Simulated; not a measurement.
# Predicting a coupling of NiPt from a short series in isotropic strain

One exchange coupling of NiPt was computed for several values of isotropic strain. Fit a simple law to all rows but one, and predict the row left out.

Main program and level: unnamed code; PBEsol; plane-wave spin-polarised DFT, collinear, PAW, exchange couplings from one run's states; PAW set soft_1.

## Step 1: The structure

Symmetry: P4/mmm, No. 123, tetragonal system. The conventional cell has a = 2.710 Å, b = 2.710 Å, c = 3.578 Å, α = 90.00°, β = 90.00°, γ = 90.00°. Nearest to Ni lie 8 Pt at 2.62 Å and 4 Ni at 2.71 Å. Pt has 8 Ni at 2.62 Å and 4 Pt at 2.71 Å nearest. Farther neighbours are not listed.

## Step 2: The reference run

Contents of input.yaml:

```yaml
crystal:
  lattice:
    - [2.7099397941, 0.0, 0.0]
    - [0.0, 2.7099397941, 0.0]
    - [0.0, 0.0, 3.57832]
  atoms:
    - { symbol: Ni, position: [0.5, 0.5, 0.5], spin: 0.6 }
    - { symbol: Pt, position: [0.0, 0.0, 0.0] }
magnetization:
  spin_polarized: true
kpoints:
  mp_grid: { grid: [14, 14, 12] }
  band_path:
    path:
      - [0.0, 0.0, 0.0]
      - [0.0, 0.5, 0.0]
      - [0.5, 0.5, 0.0]
      - [0.0, 0.0, 0.0]
      - [0.0, 0.0, 0.5]
      - [0.0, 0.5, 0.5]
      - [0.5, 0.5, 0.5]
    npoints: 11
hamiltonian:
  xc: pbesol
  pseudopotentials: { kind: paw, paw: { folder: soft_1 }, xc_functional: pbe }
scf:
  occupations: { method: fermi_dirac, width: 0.1 }
  lower_state_search: "off"
output:
  write_bands: true
  eigenstates:
    nscf_kmesh: { grid: [14, 14, 12] }
    top_band: c36
    exchange_couplings: { magnetic: [{ species: Ni }] }
checkpoint:
  read: ground.run
```

Run with:

```console
$ dft run input.yaml --threads 4 --pin off --max-ram 8192MiB --backend cpu --events-out ev --progress --plain --runs-dir out
```

Numbers of over 12 decimals in the logs are rounded to 6 here.

The program printed:

```text
[...]
k-point 0 ↑: bands = [... 14 lower, 18.9580, 19.5393, 20.4181, 20.5547, 20.5547, 23.5477, 31.3858, 32.2133, ... 1 higher]
  k-point 1 ↑: bands = [... 14 lower, 18.9784, 19.5032, 20.3944, 20.4671, 20.4671, 23.0763, 31.9701, 32.4109, ... 1 higher]
  k-point 2 ↑: bands = [... 14 lower, 19.0379, 19.3991, 20.2248, 20.2248, 20.3261, 21.9775, 32.9817, 32.9817, ... 1 higher]
  k-point 251 ↓: bands = [... 14 lower, 19.4013, 19.7235, 20.5564, 21.5821, 27.8919, 27.9297, 27.9297, 29.3232, ... 1 higher]
[key lines of the parts left out:]
SCF converged after 2 iterations
Magnetization: 0.8878 μB (18.4439 up, 17.5561 down)
Free energy (F): -18190.575679 eV
Fermi energy:    20.602479 eV
```

It took 5.2 min on 4 threads of Arm Neoverse V2, shared host; peak memory 1.4 GiB.

The state is ferromagnetic, the couplings are taken by the formula for constrained moments, and E = −Σ J_ij e_i·e_j over ordered pairs of unit vectors. The series follows the Ni–Ni pairs at 2.71 Å that are the strongest in this run. The other runs scale the cell and the atoms with it by 1 + ε, without relaxing, and converge the same order anew.

## Step 3: The series

| strain ε (%) | J (meV) | mean-field temperature (K) | largest moment (μB) | cheapest rotation on the mesh | gap |
| --- | --- | --- | --- | --- | --- |
| -2 | 0.9753 | 77.6 | 0.37 | not negative | none |
| -1 | 2.14 | 165 | 0.54 | not negative | none |
| 0 | 3.085 | 230 | 0.64 | not negative | none |
| +1 | ? | ? | ? | ? | ? |
| +2 | 4.384 | 312 | 0.76 | not negative | none |
| +4 | 5.079 | 350 | 0.84 | not negative | none |

Not in the table, since the run failed, left the order or spin state, lacked empty bands or strained the cell another way: isotropic strain -4 %. The cheapest rotation is the lowest energy of a small turn of the moments; a negative one marks a state that is not the lowest by its couplings. Wanted: J at strain ε = +1 %.

## Step 4: The fit

J is a net of several terms, and no law is assured; as a first guess try a power of the distance, |J| ∝ d^(−n), a straight line of ln|J| against ln(1 + ε): ln|J| = a + b ln(1 + ε), with n = −b.

| x = ln(1 + ε) | y = ln\|J\| | x − x̄ | y − ȳ | fit |
| --- | --- | --- | --- | --- |
| -0.02020 | -0.02501 | -0.0260 | -1.02 | 0.3391 |
| -0.01005 | 0.7608 | -0.0158 | -0.232 | 0.5949 |
| 0 | 1.127 | -0.00575 | 0.133 | 0.8481 |
| 0.01980 | 1.478 | 0.0140 | 0.485 | 1.347 |
| 0.03922 | 1.625 | 0.0335 | 0.632 | 1.836 |

With x̄ = 0.005754 and ȳ = 0.9931, least squares gives b = Σ(x − x̄)(y − ȳ)/Σ(x − x̄)² = 25.19 and a = ȳ − b x̄ = 0.8481. At x = 0.009950 the line gives y = 1.099, so J = 3.00 meV.

## Step 5: What came out

```
J predicted by the fit                     : 3.00 meV
J of the withheld run                      : 3.82 meV
mean-field temperature of the withheld run : 277 K
largest moment of the withheld run         : 0.709 μB
its cheapest rotation and gap              : not negative, none
```

What this shows: The fit predicts 3.00 meV, and the withheld run gave 3.82 meV: a miss of 22 %. The line holds the rows used within 44 % of J, so this law does not describe the series. No exponent is read from so poor a fit. In 2 of the 6 runs the program gave no Tyablikov temperature (unstable interpolation and mean unsettled).

**Limits.** Computed site moments are counted inside spheres whose size follows the cell. Atoms were strained with the cell and not relaxed. Temperatures are mean-field values for classical spins, which lie above the model's own transition. Against total energies, removing the moments altogether costs 9.7 meV a magnetic atom in free energy at this smearing and 20 meV at zero width, no more than the order of the 30 meV that disordering costs in the model, so a model of fixed moments is doubtful. The cell is a computed entry of a database, at its computed volume; whether it is the phase that this substance takes at low temperature was not checked, so the results belong to this structure alone. The program's own search for lower states was off in the run that this rests on.

[Logs and program files are shortened in this print: banners, set-up blocks, solver, clock and traceback lines can be left out without a mark of their own.]

[Logs are printed without paths, hosts, clocks, repeated set-up lines and the standing remarks that a program may print on its own settings, such as how far it seeks lower states.]

[Hosts, paths, dates, database ids (printed as entryN), source tags and the programs' standing remarks are cut or masked in the printed files.]

[Where a cell is said to come from a database of computed structures, the database is the Materials Project.]
